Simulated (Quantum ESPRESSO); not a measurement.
# CaO (Lime): electronic free energy of the static lattice less the lowest against volume, fitted and tested on a withheld row

System: CaO (Lime), 1 Ca and 1 O in the cell, space group Fm-3m. From the study “CaO (Lime): pressure coefficients of the zone-centre modes”.

Method: DFT LDA, scalar-relativistic, plane waves, PseudoDojo norm-conserving pseudopotentials (Quantum ESPRESSO 7.5). Settings shared by all rows: cutoff 92 Ry, 8×8×8 k-mesh, fixed occupations, SCF threshold 1.00e-12 Ry.

Each row is one run; the cell is scaled evenly and the fractional positions agree within 0.0002.

Computed values, one withheld (times on 4 MPI ranks of Arm Neoverse V2, shared host):

```csv
volume (Å³/atom),electronic free energy of the static lattice less the lowest (meV/atom),time
11.55,82.03,5.1 s
11.779,?,5.1 s
12.032,34.21,4.9 s
12.317,16.53,5.2 s
12.639,4.54,4.9 s
13.012,0.00,5.7 s
13.453,5.67,5.5 s
```

**Question.** Choose a law, fit it, and give the withheld electronic free energy of the static lattice less the lowest (volume = 11.779 Å³/atom).

**Law.** Energy against volume follows the Birch–Murnaghan form, which is a polynomial in the Eulerian strain: third order, a cubic in t = (V/12.317)^(−2/3) − 1. In symbols, E = c0 + c1 t + c2 t² + c3 t³, with electronic free energy of the static lattice less the lowest in meV/atom.

**Fit.** Least squares on 6 rows gives c0 = 16.5051, c1 = 921.898, c2 = 12983.8 and c3 = 2901.55.

```csv
volume (Å³/atom),t,computed,fit,computed − fit
11.55,0.043795,82.03,82.027,0.003
12.032,0.01573,34.21,34.230,-0.020
12.317,0,16.53,16.505,0.025
12.639,-0.017057,4.54,4.543,-0.003
13.012,-0.035933,0.00,0.008,-0.008
13.453,-0.057118,5.67,5.667,0.003
```

The slope vanishes at t = -0.03593, so the minimum lies at V = 12.317 × (1 + t)^(−3/2) = 13.01 Å³/atom. There B = V d²E/dV² = (4/9)(1 + t)² (d²E/dt²) / V = 129 GPa.

**Prediction.** At volume = 11.779 Å³/atom, t = 0.030222, so the law predicts 56.307 meV/atom. The computed value is 56.33 meV/atom, 0.023 above the prediction. The row lies between fitted rows, so this is an interpolation. The miss is 1.7 times the rms residual of the fit, 0.014.

[Host names and launcher messages were left out of these logs when they were recorded.]

[Logs are printed without paths, hosts, clocks, repeated set-up lines and the standing remarks that a program may print on its own settings, such as how far it seeks lower states.]

[Hosts, paths, dates, database ids (printed as entryN), source tags and the programs' standing remarks are cut or masked in the printed files.]
